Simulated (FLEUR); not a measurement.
# Magnetic state of Fe3Ge from several starts

A self-consistent run ends on one state, which hangs on the start. Several orders of Fe3Ge are started in FLEUR and their energies compared.

Calculated with FLEUR MaX-R8.1; PBE; all-electron FLAPW, Dirac cores, scalar-relativistic bands.

**1. The starting structure**

Symmetry: Pm-3m, No. 221, cubic system. Conventional cell: a = 3.661 Å, b = 3.661 Å, c = 3.661 Å, α = 90.00°, β = 90.00°, γ = 90.00°. Fe has 4 Ge at 2.59 Å and 8 Fe at 2.59 Å nearest. Nearest to Ge lie 12 Fe at 2.59 Å. Farther neighbours are not listed.

Coordinates:

```cif
data_structure
_symmetry_space_group_name_H-M 'Pm-3m'
_symmetry_Int_Tables_number 221
_cell_length_a 3.6605
_cell_length_b 3.6605
_cell_length_c 3.6605
_cell_angle_alpha 90.000
_cell_angle_beta 90.000
_cell_angle_gamma 90.000
_cell_volume 49.05
loop_
_atom_site_label
_atom_site_type_symbol
_atom_site_symmetry_multiplicity
_atom_site_Wyckoff_symbol
_atom_site_fract_x
_atom_site_fract_y
_atom_site_fract_z
_atom_site_occupancy
Fe1 Fe 3 c 0.00000 0.50000 0.50000 1
Ge1 Ge 1 a 0.00000 0.00000 0.00000 1
```

The cell comes from a database of computed structures and need not be the stable phase.

**2. Run 1 (ferro +++)**

The parallel start is the test of whether parallel moments hold.

inpgen writes inp.xml from crystal.txt; cutoffs, mixing, functional, smearing and local orbitals are then set in the file. The k list default-1 (kpts.xml, not shown) is a Γ-centred 8×8×8 mesh; where the ranks do not divide the number of points, some are split in two of half the weight.

inp.xml

```
<?xml version="1.0" encoding="UTF-8" standalone="no"?>
<fleurInput fleurInputVersion="0.39">
   <comment>
      Fe3Ge
   </comment>
   <calculationSetup>
      <cutoffs Kmax="3.6" Gmax="10.8" GmaxXC="10.8" numbands="0"/>
      <scfLoop itmax="90" minDistance="0.00002" maxIterBroyd="15" imix="Anderson" alpha="0.05" precondParam="0.0" spinf="2.0" sdNocoIR="T"/>
      <coreElectrons ctail="T" frcor="F" kcrel="0" coretail_lmax="0"/>
      <xcFunctional name="pbe" relativisticCorrections="F"/>
      <magnetism jspins="2"/>
      <soc l_soc="F" theta="0.0" phi="0.0" spav="F"/>
      <expertModes spex="0" secvar="F"/>
      <geometryOptimization l_f="F" forcealpha="1.0" forcemix="BFGS" epsdisp="0.00001" epsforce="0.00001"/>
      <ldaU l_linMix="F" mixParam="0.05" spinf="1.0"/>
   </calculationSetup>
   <cell>
      <bzIntegration valenceElectrons="62.0" mode="hist" fermiSmearingEnergy="0.00183747">
         <kPointListSelection listName="default-1"/>
         <xi:include xmlns:xi="http://www.w3.org/2001/XInclude" href="kpts.xml"> </xi:include>
      </bzIntegration>
      <xi:include xmlns:xi="http://www.w3.org/2001/XInclude" href="sym.xml"> </xi:include>
      <bulkLattice scale="1.0">
         <bravaisMatrix>
            <row-1>    6.9173434617558840     0.0000000000000000     0.0000000000000000</row-1>
            <row-2>    0.0000000000000000     6.9173434617558840     0.0000000000000000</row-2>
            <row-3>    0.0000000000000000     0.0000000000000000     6.9173434617558840</row-3>
         </bravaisMatrix>
      </bulkLattice>
   </cell>
   <atomSpecies>
      <species name="Iron (Fe) 2.800" element="Fe" atomicNumber="26">
         <mtSphere radius="2.38" gridPoints="787" logIncrement="0.016"/>
         <atomicCutoffs lmax="8" lnonsphr="6"/>
         <electronConfig flipSpins="F">
            <coreConfig>(1s1/2) (2s1/2) (2p1/2) (2p3/2)</coreConfig>
            <valenceConfig>(3s1/2) (3p1/2) (3p3/2) (4s1/2) (3d3/2) (3d5/2)</valenceConfig>
            <stateOccupation state="(3d3/2)" spinUp="1.4" spinDown="1.0"/>
            <stateOccupation state="(3d5/2)" spinUp="3.0" spinDown="0.6"/>
         </electronConfig>
         <energyParameters s="4" p="4" d="3" f="4"/>
         <lo type="SCLO" l="0" n="3" eDeriv="0"/>
         <lo type="SCLO" l="1" n="3" eDeriv="0"/>
      </species>
      <species name="Germanium (Ge)" element="Ge" atomicNumber="32">
         <mtSphere radius="2.38" gridPoints="787" logIncrement="0.016"/>
         <atomicCutoffs lmax="8" lnonsphr="6"/>
         <electronConfig flipSpins="F">
            <coreConfig>(1s1/2) (2s1/2) (2p1/2) (2p3/2) (3s1/2) (3p1/2) (3p3/2)</coreConfig>
            <valenceConfig>(4s1/2) (3d3/2) (3d5/2) (4p1/2) (4p3/2)</valenceConfig>
            <stateOccupation state="(4p1/2)" spinUp="0.333333" spinDown="0.333333"/>
            <stateOccupation state="(4p3/2)" spinUp="0.666667" spinDown="0.666667"/>
         </electronConfig>
         <energyParameters s="4" p="4" d="3" f="4"/>
      </species>
   </atomSpecies>
   <atomGroups>
      <atomGroup species="Iron (Fe) 2.800">
         <relPos label="                   1">.0000000000 1.000/2.000 1.000/2.000</relPos>
         <relPos label="                   2">1.000/2.000 1.000/2.000 .0000000000</relPos>
         <relPos label="                   3">1.000/2.000 .0000000000 1.000/2.000</relPos>
         <force calculate="T" relaxXYZ="TTT"/>
      </atomGroup>
      <atomGroup species="Germanium (Ge)">
         <relPos label="                   4">.0000000000 .0000000000 .0000000000</relPos>
         <force calculate="T" relaxXYZ="TTT"/>
      </atomGroup>
   </atomGroups>
   <output dos="F" band="F" slice="F">
      <bandDOS minEnergy="-.5*Htr" maxEnergy="0.5*Htr" sigma="0.015" storeEVData="T"/>
      <plotting iplot="0" polar="F">
         <plot TwoD="T" vec1="  1.0  0.0  0.0" vec2="  0.0  1.0  0.0" vec3="  0.0  0.0  1.0" zero="  0.0  0.0  0.0" file="plot"/>
      </plotting>
      <moessbauerParams electricFieldGradient="F" isomerShift="F" coreHyperfine="F" valenceHyperfine="F"/>
   </output>
</fleurInput>
```

crystal.txt

```
Fe3Ge
&input film=F cartesian=F /
3.66050052000  0.00000000000  0.00000000000
0.00000000000  3.66050052000  0.00000000000
0.00000000000  0.00000000000  3.66050052000
1.8897261246
1.0 1.0 1.0

4
26 0.00000000000  0.50000000000  0.50000000000 : 2.800
26 0.50000000000  0.50000000000  0.00000000000 : 2.800
26 0.50000000000  0.00000000000  0.50000000000 : 2.800
32 0.00000000000  0.00000000000  0.00000000000

&kpt div1=8 div2=8 div3=8 gamma=T /
```

Launch:

```sh
$ OMP_NUM_THREADS=1 inpgen -f crystal.txt > inpgen.log  # inp.xml is then edited as shown
$ OMP_NUM_THREADS=1 mpirun -n 4 fleur_MPI > fleur.log
```

Log:

```text
Welcome to FLEUR        (www.flapw.de)
      MaX-Release 8.1          (www.max-centre.eu)

 ========== k-point set info ==========
 Selected k-point list: default-1
 k-point list type: mesh
 0 x 0 x 0
 Number of k points: 36

 ------------Calculation Setup---------------------------
 Number of MPI-tasks      :            4
 Number of PE/node        :            4
 Number of OMP-threads    :            1
 k-points in parallel     :            4
 pe's per k-point         :            1
 No of k-point loops      :            9
 Eigenvalue solver        :       lapack
 Number of basis functions:          304
 Approximate size of matrices (H+S) per k-point:         0.001 GB
 --------------------------------------------------------
 Iteration:     1   Distance:      11.83882571 me/bohr^3
 Iteration:     2   Distance:      11.31961094 me/bohr^3
 Iteration:     3   Distance:       7.11660825 me/bohr^3
 Iteration:     4   Distance:       4.30441898 me/bohr^3
 Iteration:     5   Distance:       3.85585661 me/bohr^3
 Iteration:     6   Distance:       1.35723287 me/bohr^3
 Iteration:     7   Distance:       1.07201787 me/bohr^3
 Iteration:     8   Distance:       0.76242495 me/bohr^3
 Iteration:     9   Distance:       0.47786136 me/bohr^3
 Iteration:    10   Distance:       0.23479441 me/bohr^3
 Iteration:    11   Distance:       0.22745100 me/bohr^3
 Iteration:    12   Distance:       0.05546017 me/bohr^3
 Iteration:    13   Distance:       0.03355466 me/bohr^3
 Iteration:    14   Distance:       0.02274653 me/bohr^3
 Iteration:    15   Distance:       0.00574046 me/bohr^3
 Iteration:    16   Distance:       0.00558387 me/bohr^3
 Iteration:    17   Distance:       0.00447424 me/bohr^3
 Iteration:    18   Distance:       0.00144996 me/bohr^3
 Iteration:    19   Distance:       0.00058240 me/bohr^3
 Iteration:    20   Distance:       0.00015924 me/bohr^3
 Iteration:    21   Distance:       0.00016498 me/bohr^3
 Iteration:    22   Distance:       0.00004521 me/bohr^3
 Iteration:    23   Distance:       0.00001825 me/bohr^3

 ********************************************************************
 Run finished successfully
 Stop message:
   all done
 ********************************************************************

--- out.xml (last complete iteration) ---
<iteration numberForCurrentRun="   23" overallNumber="   23">
         <energyParameters units="Htr">
            <atomicEP atomType="1" spin="1" branch="4s" branchLowest="-2.86" branchHighest="1.69" value="0.2187038787"/>
            <atomicEP atomType="1" spin="1" branch="4p" branchLowest="-1.60" branchHighest="2.24" value="0.3517869795"/>
            <atomicEP atomType="1" spin="1" branch="3d" branchLowest="-9.99" branchHighest="0.40" value="0.2888242976"/>
            <atomicEP atomType="1" spin="1" branch="4f" branchLowest="-9.99" branchHighest="3.34" value="0.6652215857"/>
            <loAtomicEP atomType="1" spin="1" branch="3s" branchLowest="-29.50" branchHighest="-2.86" value="-2.8640530199"/>
            <loAtomicEP atomType="1" spin="1" branch="3p" branchLowest="-25.04" branchHighest="-1.60" value="-1.6172566678"/>
            <atomicEP atomType="2" spin="1" branch="4s" branchLowest="-5.65" branchHighest="0.78" value="0.0228779405"/>
            <atomicEP atomType="2" spin="1" branch="4p" branchLowest="-3.71" branchHighest="1.41" value="0.2509972419"/>
            <atomicEP atomType="2" spin="1" branch="3d" branchLowest="-9.99" branchHighest="-0.52" value="-0.5332359677"/>
            <atomicEP atomType="2" spin="1" branch="4f" branchLowest="-9.99" branchHighest="3.25" value="0.6205602682"/>
            <atomicEP atomType="1" spin="2" branch="4s" branchLowest="-2.76" branchHighest="1.76" value="0.2183004606"/>
            <atomicEP atomType="1" spin="2" branch="4p" branchLowest="-1.51" branchHighest="2.31" value="0.3451822230"/>
            <atomicEP atomType="1" spin="2" branch="3d" branchLowest="-9.99" branchHighest="0.50" value="0.3546223435"/>
            <atomicEP atomType="1" spin="2" branch="4f" branchLowest="-9.99" branchHighest="3.40" value="0.6538729411"/>
            <loAtomicEP atomType="1" spin="2" branch="3s" branchLowest="-29.46" branchHighest="-2.76" value="-2.7684507782"/>
            <loAtomicEP atomType="1" spin="2" branch="3p" branchLowest="-25.01" branchHighest="-1.51" value="-1.5239957364"/>
            <atomicEP atomType="2" spin="2" branch="4s" branchLowest="-5.65" branchHighest="0.78" value="0.0071959811"/>
            <atomicEP atomType="2" spin="2" branch="4p" branchLowest="-3.71" branchHighest="1.40" value="0.2316358201"/>
            <atomicEP atomType="2" spin="2" branch="3d" branchLowest="-9.99" branchHighest="-0.53" value="-0.5342354110"/>
            <atomicEP atomType="2" spin="2" branch="4f" branchLowest="-9.99" branchHighest="3.24" value="0.5990722329"/>
         </energyParameters>
         <bandgap value="0.0202351452" units="eV"/>
         <sumValenceSingleParticleEnergies value="-43.1862575512" units="Htr"/>
         <FermiEnergy value="0.3862947468" units="Htr"/>
         <valenceDensity>
            <mtCharges spin="1">
               <mtCharge atomType="1" total="8.7059878" s="1.2011149" p="3.2158375" d="4.2692005" f="0.0154341"/>
               <mtCharge atomType="2" total="6.2594295" s="0.5727664" p="0.6338484" d="5.0265881" f="0.0201200"/>
            </mtCharges>
            <mtCharges spin="2">
               <mtCharge atomType="1" total="6.4356561" s="1.1969774" p="3.2237726" d="1.9977531" f="0.0142703"/>
               <mtCharge atomType="2" total="6.4031255" s="0.5712399" p="0.7944704" d="5.0180013" f="0.0155690"/>
            </mtCharges>
            <spinDependentCharge spin="1" total="34.2835444" interstitial="1.9061516" mtSpheres="32.3773928"/>
            <spinDependentCharge spin="2" total="27.7164556" interstitial="2.0063617" mtSpheres="25.7100939"/>
            <totalCharge value="62.0000000001"/>
         </valenceDensity>
         <coreStates atomType="     1" atomicNumber=" 26" spin="1" kinEnergy="    574.6578878702" eigValSum="   -361.1419572122" lostElectrons=" 0.000000">
            <state n="1" l="0" j="0.5" energy="-256.5178796123" weight="1.0000000000"/>
            <state n="2" l="0" j="0.5" energy="-29.5008373747" weight="1.0000000000"/>
            <state n="2" l="1" j="0.5" energy="-25.3465830923" weight="1.0000000000"/>
            <state n="2" l="1" j="1.5" energy="-24.8883285664" weight="2.0000000000"/>
         </coreStates>
         <coreStates atomType="     1" atomicNumber=" 26" spin="2" kinEnergy="    575.0901050687" eigValSum="   -361.0043853086" lostElectrons=" 0.000000">
            <state n="1" l="0" j="0.5" energy="-256.5181390686" weight="1.0000000000"/>
            <state n="2" l="0" j="0.5" energy="-29.4586878575" weight="1.0000000000"/>
            <state n="2" l="1" j="0.5" energy="-25.3153061050" weight="1.0000000000"/>
            <state n="2" l="1" j="1.5" energy="-24.8561261387" weight="2.0000000000"/>
         </coreStates>
         <coreStates atomType="     2" atomicNumber=" 32" spin="1" kinEnergy="    993.1517910339" eigValSum="   -599.3294442186" lostElectrons=" 0.000189">
            <state n="1" l="0" j="0.5" energy="-402.1592621767" weight="1.0000000000"/>
            <state n="2" l="0" j="0.5" energy="-49.8576761588" weight="1.0000000000"/>
            <state n="2" l="1" j="0.5" energy="-44.2868845134" weight="1.0000000000"/>
            <state n="2" l="1" j="1.5" energy="-43.1156062408" weight="2.0000000000"/>
            <state n="3" l="0" j="0.5" energy="-5.6544874944" weight="1.0000000000"/>
            <state n="3" l="1" j="0.5" energy="-3.8181010991" weight="1.0000000000"/>
            <state n="3" l="1" j="1.5" energy="-3.6609101473" weight="2.0000000000"/>
         </coreStates>
         <coreStates atomType="     2" atomicNumber=" 32" spin="2" kinEnergy="    993.1494701712" eigValSum="   -599.3320402777" lostElectrons=" 0.000192">
            <state n="1" l="0" j="0.5" energy="-402.1596429548" weight="1.0000000000"/>
            <state n="2" l="0" j="0.5" energy="-49.8577014531" weight="1.0000000000"/>
            <state n="2" l="1" j="0.5" energy="-44.2871321061" weight="1.0000000000"/>
            <state n="2" l="1" j="1.5" energy="-43.1158391437" weight="2.0000000000"/>
            <state n="3" l="0" j="0.5" energy="-5.6547956387" weight="1.0000000000"/>
            <state n="3" l="1" j="0.5" energy="-3.8184836942" weight="1.0000000000"/>
            <state n="3" l="1" j="1.5" energy="-3.6613030716" weight="2.0000000000"/>
         </coreStates>
         <allElectronCharges>
            <spinDependentCharge spin="1" total="58.2835444" interstitial="1.9063251" mtSpheres="56.3772193"/>
            <spinDependentCharge spin="2" total="51.7164556" interstitial="2.0065378" mtSpheres="49.7099178"/>
            <totalCharge value="109.9999999878"/>
         </allElectronCharges>
         <magneticMomentsInMTSpheres units="muBohr">
            <globalMagMoment atomType="1" vec="0.00000   0.00000   2.27033"/>
            <localMagMoment atomType="1" vec="0.00000   0.00000   2.27033"/>
            <globalMagMoment atomType="2" vec="0.00000   0.00000  -0.14369"/>
            <localMagMoment atomType="2" vec="0.00000   0.00000  -0.14369"/>
         </magneticMomentsInMTSpheres>
         <moessbauerParams unitsHFF="kG" unitsIS="e/bohr^3" unitsEFG="Htr/bohr^2">
         </moessbauerParams>
         <totalEnergy value="    -5917.5009293838" units="Htr">
            <sumOfEigenvalues value="    -3408.2867696096">
               <coreElectrons value="-3365.1005120584"/>
               <valenceElectrons value="-43.1862575512"/>
            </sumOfEigenvalues>
            <densityCoulombPotentialIntegral value="-9100.6827997706"/>
            <densityEffectivePotentialIntegral value="-9422.4335049134"/>
            <chargeDenXCDenIntegral value="-247.7060835484"/>
            <FockExchangeEnergyValence value="0.0000000000"/>
            <FockExchangeEnergyCore value="0.0000000000"/>
            <atomTypeDependentContributions atomType="1">
               <electronNucleiInteractionDifferentMTs value="4564.7880944766"/>
               <MadelungTerm value="-27.6139186119"/>
            </atomTypeDependentContributions>
            <atomTypeDependentContributions atomType="2">
               <electronNucleiInteractionDifferentMTs value="2527.3842970133"/>
               <MadelungTerm value="-13.8138711522"/>
            </atomTypeDependentContributions>
            <tkbTimesEntropy value="0.0007819034"/>
            <freeEnergy value="-5917.5017112872"/>
            <extrapolationTo0K value="-5917.5013203355"/>
         </totalEnergy>
         <densityConvergence units="me/bohr^3">
            <chargeDensity spin="1" distance="0.0000059840"/>
            <chargeDensity spin="2" distance="0.0000157845"/>
            <overallChargeDensity distance="0.0000153911"/>
            <spinDensity distance="0.0000182492"/>
         </densityConvergence>
      </iteration>
```

The job ended after 31 s (4 MPI ranks of Intel Xeon Platinum 8375C at 2.90GHz (Ice Lake), shared host; peak memory 0.25 GiB).

Spin moment in the muffin-tin sphere by atom:

| atom | spin moment in the muffin-tin sphere (μB) |
| --- | --- |
| Fe1 | 2.27 |
| Fe2 | 2.27 |
| Fe3 | 2.27 |
| Ge4 | -0.14 |

Numbers from this step:

| Quantity | Value |
| --- | --- |
| free energy | -161023.4247 eV |
| program's band gap on this mesh (in a metal only a level spacing) | 0.02024 eV |
| magnetization | 6.567 μB |
| final state | ferromagnetic, with opposed induced moments |

After 23 cycles the largest moment stands at 2.27 μB.

(Continued in part 2 of 3.)

[Logs and program files are shortened in this print: banners, set-up blocks, solver, clock and traceback lines can be left out without a mark of their own.]

[Logs are printed without paths, hosts, clocks, repeated set-up lines and the standing remarks that a program may print on its own settings, such as how far it seeks lower states.]

[Hosts, paths, dates, database ids (printed as entryN), source tags and the programs' standing remarks are cut or masked in the printed files.]

[Where a cell is said to come from a database of computed structures, the database is the Materials Project.]
